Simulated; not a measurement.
# Optical spectrum of SiSO (model structure), level by level

How far do the settings move the optical read-outs of SiSO (model structure)? The structure is a model built here, which may or may not match a known phase. It was built so: All C replaced by Si in the R3m structure of CSO.

Calculated with an electronic-structure code; DFT, PBE, plane-wave PAW, default files, scalar-relativistic, independent-particle optical response without local fields.

This is a report of a sequence of runs, with most program output left out.

In doubt: masses and optical values from hybrid runs of this build are listed as unsure, which bears on optical spectra.

## (1) Set-up

It takes space group R3m (No. 160, trigonal). The conventional cell has a = 7.428 Å, b = 7.428 Å, c = 6.845 Å, α = 90.00°, β = 90.00°, γ = 120.00°. Nearest to S lie 1 Si at 1.76 Å. Nearest to Si lie 1 O at 1.33 Å and 1 S at 1.76 Å. Nearest to O lie 1 Si at 1.33 Å. All C replaced by Si in the R3m structure of CSO. Farther neighbours and most contacts between anions are not listed.

Structure file:

```cif
data_structure
_symmetry_space_group_name_H-M 'P 1'
_symmetry_Int_Tables_number 1
_cell_length_a 4.8578
_cell_length_b 4.8578
_cell_length_c 4.8578
_cell_angle_alpha 99.736
_cell_angle_beta 99.736
_cell_angle_gamma 99.736
_cell_volume 109.03
loop_
_atom_site_label
_atom_site_type_symbol
_atom_site_fract_x
_atom_site_fract_y
_atom_site_fract_z
_atom_site_occupancy
S1 S 0.54100 0.54100 0.54100 1
Si2 Si 0.79770 0.79770 0.79770 1
O3 O 0.99149 0.99149 0.99149 1
```

## (2) Relaxation

Spectra hang on bond lengths, so the cell is first brought to its minimum.

This step: DFT, PBE, plane-wave PAW, default files, scalar-relativistic, relaxation.

File input.yaml:

```yaml
crystal:
  lattice:
    - [3.71407265, 2.14432084, 2.28157977]
    - [-3.71407265, 2.14432084, 2.28157977]
    - [0.0, -4.28864168, 2.28157977]
  atoms:
    - { symbol: S, position: [0.541004, 0.541004, 0.541004] }
    - { symbol: Si, position: [0.797703, 0.797703, 0.797703] }
    - { symbol: O, position: [0.991493, 0.991493, 0.991493] }
kpoints:
  mp_grid: { grid: [5, 5, 5] }
scf:
  occupations: { method: fermi_dirac, width: 0.05 }
hamiltonian:
  xc: pbe
  pseudopotentials: { kind: paw }
output:
  forces: true
  stress: true
relax:
  f_tol: 0.02
  max_steps: 50
  cell: {}
```

Launch:

```sh
$ dft run input.yaml --threads 2 --pin off --max-ram 5120MiB --backend cpu --events-out ev --progress --plain --runs-dir out
```

The job ended after 32 s (2 threads of Arm Neoverse V1, shared host; peak memory 0.37 GiB; 61 s of CPU time).

Relaxation path (22 of 24):

```csv
step,energy less that of the first step (eV),largest force component (eV/Å),pressure (GPa),volume (Å³)
1,0.0000,19.4996,19.30,109.03
2,-1.9264,7.0342,5.41,106.25
3,-2.2100,2.5131,1.18,106.41
4,-2.2776,0.4935,-0.23,100.72
5,-2.3107,0.4267,-0.84,92.94
6,-2.3631,0.9151,-1.12,81.38
8,-2.4808,0.8413,-0.55,62.02
9,-2.5314,0.2712,-1.06,54.37
10,-2.4586,2.2746,7.55,47.36
11,-2.5576,0.0541,-0.29,51.35
12,-2.5854,0.5640,-0.74,48.21
13,-2.6442,0.8024,2.45,43.61
14,-2.6694,1.1280,3.26,37.77
15,-2.5791,2.0718,-7.92,44.20
16,-2.7182,0.3305,0.24,39.85
17,-2.6846,1.3865,4.91,41.27
19,-2.7326,0.0673,0.18,40.68
20,-2.7331,0.0223,0.12,40.83
21,-2.7331,0.0044,-0.02,40.86
22*,-2.7275,0.0039,-0.20,40.86
23,-2.7279,0.0036,0.02,40.70
24*,-2.7276,0.0036,0.01,40.70
```

Relaxation steps marked * repeat the geometry before them on a plane-wave basis chosen anew for their cell, so energy and pressure can jump there. Other such steps can lie between the rows shown. Relaxation steps 10, 15, 17 were tried and not accepted.

The run keeps the 6 symmetry operations that it works with, so distortions that break them were not tested.

```csv
cell as run,before,after,change
a (Å),4.858,3.511,-27.7 %
b (Å),4.858,3.511,-27.7 %
c (Å),4.858,3.511,-27.7 %
α (°),99.74,77.74,-22.1 %
β (°),99.74,77.74,-22.1 %
γ (°),99.74,77.74,-22.1 %
volume (Å³/atom),36.34,13.57,-62.7 %
```

The atoms that moved most (Å, as changes of fractional coordinates times the final cell):

```csv
atom,dx,dy,dz,length
S1,0.000,0.000,-0.298,0.298
O3,0.000,0.000,0.244,0.244
Si2,0.000,0.000,0.055,0.055
```

Final coordinates:

```xyz
3
Lattice="2.2035 1.2722 2.4198 -2.2035 1.2722 2.4198 0.0000 -2.5444 2.4198" Properties=species:S:1:pos:R:3 pbc="T T T"
S     0.0000    0.0000    3.6289
Si    0.0000    0.0000    5.8454
O     0.0000    0.0000    7.4413
```

The relaxation ends with a largest force component of 0.0036 eV/Å and a pressure of 0.01 GPa.

## (3) Spectrum

The spectrum is a sum over vertical transitions between filled and empty bands at the fixed density, so many empty bands are needed.

This step: DFT, PBE, plane-wave PAW, default files, scalar-relativistic, independent-particle optical response without local fields.

File input.yaml:

```yaml
crystal:
  lattice:
    - [2.2034810369, 1.2721803698, 2.4197662314]
    - [-2.2034810369, 1.2721803698, 2.4197662314]
    - [0.0, -2.5443607396, 2.4197662314]
  atoms:
    - { symbol: S, position: [0.4999006661, 0.4999006661, 0.4999006661] }
    - { symbol: Si, position: [0.8052251299, 0.8052251299, 0.8052251299] }
    - { symbol: O, position: [1.025074204, 1.025074204, 1.025074204] }
kpoints:
  mp_grid: { grid: [7, 7, 7] }
scf:
  occupations: { method: fixed }
hamiltonian:
  xc: pbe
  pseudopotentials: { kind: paw }
output:
  optics:
    e_range: [0, 20]
    de: 0.05
    sigma: 0.1
    nscf_kmesh: { grid: [9, 9, 9] }
    bands: auto
```

Elapsed: 54 s, on 2 threads; peak memory 0.7 GiB; 1.8 min of CPU time.

Read-outs, printed or worked out from the files:

```
electronic dielectric constant ε∞, mean over x, y and z (by symmetry where fewer were run)                                                          : 10.78
absorption onset, first axis (α over 10⁴ cm⁻¹, or the direct gap if that lies higher)                                                               : 1.233 eV
main peak of Im epsilon, first axis                                                                                                                 : 5.911 eV
photocurrent from vertical transitions in a film 500 nm thick on a perfect mirror (two passes), AM1.5G, no front reflection, all carriers collected : 38.11 mA/cm²
least direct gap on the mesh                                                                                                                        : 1.233 eV
bands summed                                                                                                                                        : 40
spectra valid up to                                                                                                                                 : 38.00 eV
program's estimate of the k-sum error in Im epsilon                                                                                                 : 0.04 %
electrons in the f-sum                                                                                                                              : 12.20
```

The Im ε has structure finer than the step of the table below, so its rows give means over 1 eV, whole bins alone (the curve runs from 0 to 20 eV). Peaks (eV: height): E ∥ x or y 3.2: 10.9, 4.8: 10.5, 5.9: 10.9, 7.3: 8.60; E ∥ z 4.8: 8.71, 6.2: 24.6, 9.8: 7.98.

The Im ε by photon energy; means over each step:

```csv
photon energy (eV),E ∥ x or y,E ∥ z
1,0.921,0.00602
2,7.51,1.72
3,9.92,5.31
4,7.70,6.67
5,8.30,7.79
6,9.84,20.4
7,7.46,6.56
8,5.12,4.05
9,3.85,4.16
10,3.60,6.31
11,2.83,3.08
12,2.45,2.10
13,1.92,1.52
14,1.40,1.10
15,1.04,0.844
16,0.840,0.767
17,0.702,0.647
18,0.654,0.572
19,0.535,0.626
```

## (4) Base functional on a coarse mesh, 7×7×7

To tell the functional's effect from that of the sum over k, the base functional is repeated as a sum at the points of a coarse mesh.

input.yaml, the sections that differ from step 3:

```yaml
kpoints:
  mp_grid: { grid: [5, 5, 5] }
scf:
  occupations: { method: fixed }
  n_extra_bands: 14
output:
  optics:
    e_range: [0, 15]
    de: 0.05
    sigma: 0.2
    nscf_kmesh: { grid: [7, 7, 7] }
    kdotp_interpolation: "off"
    bands: scf
# crystal, hamiltonian: as in step 3
```

Run time: 3.7 s. Hardware: 2 threads; peak memory 0.27 GiB; 6.8 s of CPU time.

Read-outs, printed or worked out from the files:

| Item | Value |
| --- | --- |
| electronic dielectric constant ε∞, mean over x, y and z (by symmetry where fewer were run) | 11.02 |
| bands summed | 22 |
| spectra valid up to | 18.24 eV |
| electrons in the f-sum | 10.34 |

The sum runs over mesh points 0.27 Å⁻¹ apart with no interpolation, so peaks are partly noise of the mesh and static values carry its error.

The runs together, line E ∥ x or y. Table of Im ε, E ∥ x or y by photon energy; read off at these points:

```csv
photon energy (eV),base run,"base functional on a coarse mesh, 7×7×7"
0.50,0,0
1.00,3.4e-4,1.33
1.50,4.85,2.15
2.00,7.36,7.00
2.50,10.6,10.9
2.70,9.99,12.6
3.00,9.68,7.12
3.20,10.9,7.97
3.50,8.18,8.72
4.00,7.31,7.66
4.50,8.40,6.43
4.75,10.5,11.7
5.00,7.53,7.34
5.50,9.03,8.76
5.90,10.9,8.76
6.00,10.8,8.84
6.50,7.58,7.74
7.00,7.22,7.94
7.30,8.60,7.40
7.50,7.51,8.59
8.00,4.43,4.49
8.50,3.81,3.36
9.00,4.03,3.90
9.50,3.69,3.76
10.00,3.72,4.01
10.50,3.22,2.96
11.00,2.76,2.22
11.50,2.63,3.07
12.00,2.50,2.02
12.50,2.17,2.48
13.00,1.95,1.94
13.50,1.56,1.47
14.00,1.40,1.35
14.50,1.25,1.32
15.00,0.992,1.14
15.50,0.921,-
16.00,0.848,-
16.50,0.755,-
17.00,0.703,-
17.50,0.668,-
18.00,0.692,-
18.50,0.568,-
19.00,0.572,-
19.50,0.499,-
20.00,0.489,-
```

ε∞ goes from 10.8 to 11.0 and the least direct gap stays at 1.23 eV, in 6.9 % of the base run's time. The lines are 0.2 eV wide here and 0.1 eV there, which moves peaks by itself. This run lacks the estimate for the higher bands; the summed bands alone gave 10.8 in the other.

## (5) Hybrid HSE06

A hybrid functional mixes in exact exchange, which opens the gap towards quasiparticle values at a higher cost.

This step: DFT, HSE06, plane-wave PAW, default files, scalar-relativistic, independent-particle optical response without local fields.

input.yaml, as its differences from that of step 4:

```diff
@@ -15,3 +15,3 @@
 hamiltonian:
-  xc: pbe
+  xc: hse06
   pseudopotentials: { kind: paw }
@@ -23,3 +23,2 @@
     nscf_kmesh: { grid: [7, 7, 7] }
-    kdotp_interpolation: "off"
     bands: scf
```

Elapsed: 16 min, on 2 threads; peak memory 0.94 GiB; 32 min of CPU time.

Read-outs, printed or worked out from the files:

| Property | Result |
| --- | --- |
| electronic dielectric constant ε∞, mean over x, y and z (by symmetry where fewer were run) | 7.392 |
| least direct gap on the mesh | 2.236 eV |
| spectra valid up to | 17.66 eV |
| electrons in the f-sum | 11.71 |

The sum runs over mesh points 0.27 Å⁻¹ apart with no interpolation, so peaks are partly noise of the mesh and static values carry its error.

The Im ε, E ∥ x or y has structure finer than the step of the table below, so its rows give means over 0.5 eV, whole bins alone (the curve runs from 0 to 15 eV). Peaks (eV: height): yardstick 1.25: 6.80, 2.70: 12.6, 3.40: 9.19, 4.20: 9.25, 4.75: 11.7, 6.25: 9.77, 8.80: 4.65; hybrid HSE06 3.35: 9.17, 3.85: 9.18, 5.05: 7.80, 6.00: 10.1, 7.75: 8.34, 9.10: 8.14, 10.30: 4.60.

The runs together, line E ∥ x or y. The Im ε, E ∥ x or y by photon energy; means over each step:

```csv
photon energy (eV),yardstick,hybrid HSE06
0.5,0.00117,0
1.0,2.30,0
1.5,3.20,4.9e-4
2.0,7.17,0.999
2.5,11.6,1.77
3.0,8.51,3.43
3.5,8.75,8.15
4.0,8.28,6.80
4.5,8.18,6.40
5.0,8.70,7.07
5.5,8.84,6.40
6.0,9.01,8.29
6.5,8.27,6.13
7.0,7.87,7.17
7.5,7.83,7.38
8.0,4.62,7.05
8.5,3.70,6.57
9.0,3.84,7.46
9.5,3.64,4.77
10.0,4.12,3.71
10.5,3.16,3.82
11.0,2.32,3.51
11.5,2.93,3.62
12.0,2.26,3.23
12.5,2.40,2.26
13.0,1.92,2.73
13.5,1.48,2.18
14.0,1.40,2.25
14.5,1.33,1.92
```

Against “base functional on a coarse mesh, 7×7×7”: ε∞ goes from 11.0 to 7.39 and the least direct gap goes from 1.23 to 2.24 eV, at 262 times that run's time.

## (6) Volume, -4 %

How does the response follow a deformation of the cell?

This step: DFT, PBE, plane-wave PAW, default files, scalar-relativistic, independent-particle optical response without local fields.

File input.yaml:

```yaml
crystal:
  lattice:
    - [2.1737006155, 1.2549866355, 2.3870626788]
    - [-2.1737006155, 1.2549866355, 2.3870626788]
    - [0.0, -2.509973271, 2.3870626788]
  atoms:
    - { symbol: S, position: [0.4999006661, 0.4999006661, 0.4999006661] }
    - { symbol: Si, position: [0.8052251299, 0.8052251299, 0.8052251299] }
    - { symbol: O, position: [1.025074204, 1.025074204, 1.025074204] }
kpoints:
  mp_grid: { grid: [7, 7, 7] }
scf:
  occupations: { method: fixed }
hamiltonian:
  xc: pbe
  pseudopotentials: { kind: paw }
output:
  optics:
    e_range: [0, 20]
    de: 0.05
    sigma: 0.1
    nscf_kmesh: { grid: [9, 9, 9] }
    bands: auto
```

Elapsed: 23 s, on 2 threads; peak memory 0.69 GiB; 45 s of CPU time.

This step gave:

* electronic dielectric constant ε∞, mean over x, y and z (by symmetry where fewer were run): 10.41
* absorption onset, first axis (α over 10⁴ cm⁻¹, or the direct gap if that lies higher): 1.366 eV
* main peak of Im epsilon, first axis: 4.953 eV
* photocurrent from vertical transitions in a film 500 nm thick on a perfect mirror (two passes), AM1.5G, no front reflection, all carriers collected: 33.91 mA/cm²
* least direct gap on the mesh: 1.366 eV
* bands summed: 40
* spectra valid up to: 38.94 eV
* program's estimate of the k-sum error in Im epsilon: 0.16 %
* electrons in the f-sum: 12.27

The atoms keep their fractional positions in the strained cell; they aren't relaxed.

The Im ε, E ∥ x or y has structure finer than the step of the table below, so its rows give means over 1 eV, whole bins alone (the curve runs from 0 to 20 eV). Peaks (eV: height): base run 3.2: 10.9, 4.8: 10.5, 5.9: 10.9, 7.3: 8.60; volume, -4 % 3.4: 10.6, 5.0: 10.9, 6.2: 10.8, 7.5: 8.40.

The runs together, line E ∥ x or y. Im ε, E ∥ x or y against photon energy; means over each step:

```csv
photon energy (eV),base run,"volume, -4 %"
1,0.921,0.317
2,7.51,6.30
3,9.92,9.87
4,7.70,8.02
5,8.30,8.57
6,9.84,9.74
7,7.46,7.62
8,5.12,6.43
9,3.85,4.24
10,3.60,3.82
11,2.83,2.99
12,2.45,2.52
13,1.92,1.96
14,1.40,1.43
15,1.04,1.10
16,0.840,0.846
17,0.702,0.710
18,0.654,0.625
19,0.535,0.556
```

ε∞ goes from 10.8 to 10.4, the least direct gap goes from 1.23 to 1.37 eV, the onset goes from 1.23 to 1.37 eV and the main peak, at 5.91 eV before, now lies at 4.95 eV (another peak of like height takes the lead), in 42 % of the base run's time.

## (7) Bands of the ground state alone

The geometry of step 3 again, with the band count changed.

How many empty bands does the window need?

input.yaml, as its differences from that of step 6:

```diff
@@ -2,5 +2,5 @@
   lattice:
-    - [2.1737006155, 1.2549866355, 2.3870626788]
-    - [-2.1737006155, 1.2549866355, 2.3870626788]
-    - [0.0, -2.509973271, 2.3870626788]
+    - [2.2034810369, 1.2721803698, 2.4197662314]
+    - [-2.2034810369, 1.2721803698, 2.4197662314]
+    - [0.0, -2.5443607396, 2.4197662314]
   atoms:
@@ -13,2 +13,3 @@
   occupations: { method: fixed }
+  n_extra_bands: 15
 hamiltonian:
@@ -22,2 +23,2 @@
     nscf_kmesh: { grid: [9, 9, 9] }
-    bands: auto
+    bands: scf
```

Wall time 28 s (2 threads); peak memory 0.58 GiB; 56 s of CPU time.

Numbers from this step:

| Quantity | Value |
| --- | --- |
| electronic dielectric constant ε∞, mean over x, y and z (by symmetry where fewer were run) | 10.71 |
| absorption onset, first axis (α over 10⁴ cm⁻¹, or the direct gap if that lies higher) | 1.233 eV |
| main peak of Im epsilon, first axis | 5.911 eV |
| photocurrent from vertical transitions in a film 500 nm thick on a perfect mirror (two passes), AM1.5G, no front reflection, all carriers collected | 38.11 mA/cm² |
| least direct gap on the mesh | 1.233 eV |
| bands summed | 23 |
| spectra valid up to | 21.13 eV |
| program's estimate of the k-sum error in Im epsilon | 0.05 % |
| electrons in the f-sum | 10.49 |

The Im ε, E ∥ x or y has structure finer than the step of the table below, so its rows give means over 0.5 eV, whole bins alone (the curve runs from 0 to 20 eV). Peaks (eV: height): base run 3.20: 10.9, 4.75: 10.5, 5.90: 10.9, 7.30: 8.60; bands of the ground state alone 3.20: 10.9, 4.75: 10.5, 5.90: 10.9, 7.30: 8.61.

The runs together, line E ∥ x or y. Im ε, E ∥ x or y against photon energy; means over each step:

```csv
photon energy (eV),base run,bands of the ground state alone
0.5,0,0
1.0,0.129,0.129
1.5,4.42,4.42
2.0,7.39,7.39
2.5,10.1,10.1
3.0,9.98,9.98
3.5,8.63,8.63
4.0,7.45,7.45
4.5,8.60,8.60
5.0,8.03,8.03
5.5,8.86,8.86
6.0,10.5,10.5
6.5,7.81,7.81
7.0,7.37,7.37
7.5,7.76,7.76
8.0,4.65,4.65
8.5,3.84,3.84
9.0,3.94,3.94
9.5,3.72,3.72
10.0,3.63,3.63
10.5,3.24,3.24
11.0,2.76,2.76
11.5,2.62,2.62
12.0,2.48,2.48
12.5,2.19,2.19
13.0,1.95,1.95
13.5,1.57,1.57
14.0,1.41,1.41
14.5,1.24,1.24
15.0,1.01,1.01
15.5,0.918,0.918
16.0,0.850,0.850
16.5,0.753,0.752
17.0,0.702,0.701
17.5,0.662,0.661
18.0,0.677,0.676
18.5,0.570,0.570
19.0,0.546,0.546
19.5,0.503,0.502
```

ε∞ goes from 10.8 to 10.7, the least direct gap stays at 1.23 eV, the onset stays at 1.23 eV and the main peak stays at 5.91 eV, in 52 % of the base run's time. This run lacks the estimate for the higher bands; the summed bands alone gave 10.8 in the other.

## (8) The ladder

Times are for 2 threads of Arm Neoverse V1, shared host. The runs compared:

```csv
no.,run,"electronic dielectric constant ε∞, mean over x, y and z (by symmetry where fewer were run)",least direct gap on the mesh (eV),time,memory (GiB)
1,spectrum,10.78,1.233,54 s,0.7
2,"base functional on a coarse mesh, 7×7×7 (k not converged)",11.02,1.233,3.7 s,0.27
3,hybrid HSE06 (k not converged),7.392,2.236,16 min,0.94
4,"volume, -4 %",10.41,1.366,23 s,0.69
5,bands of the ground state alone,10.71,1.233,28 s,0.58
```

## (9) Results

| Quantity | Value |
| --- | --- |
| electronic dielectric constant ε∞, mean over x, y and z (by symmetry where fewer were run) (independent particles) | 10.8 |
| absorption onset, first axis (α over 10⁴ cm⁻¹, or the direct gap if that lies higher) | 1.23 eV |
| main peak of Im epsilon, first axis | 5.91 eV |
| photocurrent from vertical transitions in a film 500 nm thick on a perfect mirror (two passes), AM1.5G, no front reflection, all carriers collected | 38.1 mA/cm² |

In words: ε∞ moves most in “hybrid HSE06, against base functional on a coarse mesh, 7×7×7” (-33 %) and “volume, -4 %” (-3 %). It changes by under 1 % in “bands of the ground state alone”. Absorption passes 10⁴ cm⁻¹ from the direct gap on, 1.23 eV, in the infrared, so it absorbs across the visible. Across the runs of step 8 the electronic dielectric constant ε∞, mean over x, y and z (by symmetry where fewer were run) runs from 7.39 (hybrid HSE06 (k not converged)) to 11.0 (base functional on a coarse mesh, 7×7×7 (k not converged)), while the wall time spans a factor of 262. Excitons and phonon-assisted transitions are missing, and so are local fields; PBE gaps are as a rule too small, which pulls the onset down and ε∞ up. In the base run ε includes the program's bounded estimate of what the bands above those summed add.

[Logs are printed without paths, hosts, clocks, repeated set-up lines and the standing remarks that a program may print on its own settings, such as how far it seeks lower states.]

[Hosts, paths, dates, database ids (printed as entryN), source tags and the programs' standing remarks are cut or masked in the printed files.]
